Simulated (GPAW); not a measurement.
Planning a run of GPAW 26.7.0 on ZnS2 (Pa-3). The input:

```python
import json
import numpy as np
from gpaw.mpi import world
from gpaw.response.g0w0 import G0W0

gw = G0W0('full.gpw',
    filename='gw',
    kpts=[0],
    bands=(46, 50),
    ecut=130.0,
    integrate_gamma='WS',
    ppa=True,
    ecut_extrapolation=True)
gw.calculate()
res = {mode: {k: v for k, v in r.items() if k != 'sigma_eskwn'}
       for mode, r in gw.all_results.items()}

if world.rank == 0:
    with open('result.json', 'w') as f:
        json.dump(res, f, default=lambda x: x.tolist())
```

```sh
mpirun -n 8 gpaw python run.py
```

The stored states that it reads are on a 2×2×2 mesh. It takes space group Pa-3 (No. 205, cubic). The conventional cell has a = 5.945 Å, b = 5.945 Å, c = 5.945 Å, α = 90.00°, β = 90.00°, γ = 90.00°. Zn has 6 S at 2.52 Å nearest. S has 1 S at 2.06 Å and 3 Zn at 2.52 Å nearest. Farther neighbours and most contacts between anions are not listed.

How long will it take on 8 MPI ranks of Arm Neoverse V1, shared host, and how much memory?

It took 6.9 min; on shared hardware allow 3.4 min to 14 min. Peak host memory was 9.7 GiB.

The screening grows as filled bands × empty bands × pairs of k points, times the square of the screening basis for the matrix.

[Paths, hosts, dates, memory and timing lines, banners, echoed tables and standing remarks are left out of the program output.]

[Logs are printed without paths, hosts, clocks, repeated set-up lines and the standing remarks that a program may print on its own settings, such as how far it seeks lower states.]

[Runs of the session that timed out or met a known fault of the program may be left out.]

[Hosts, paths, dates, database ids (printed as entryN), source tags and the programs' standing remarks are cut or masked in the printed files.]
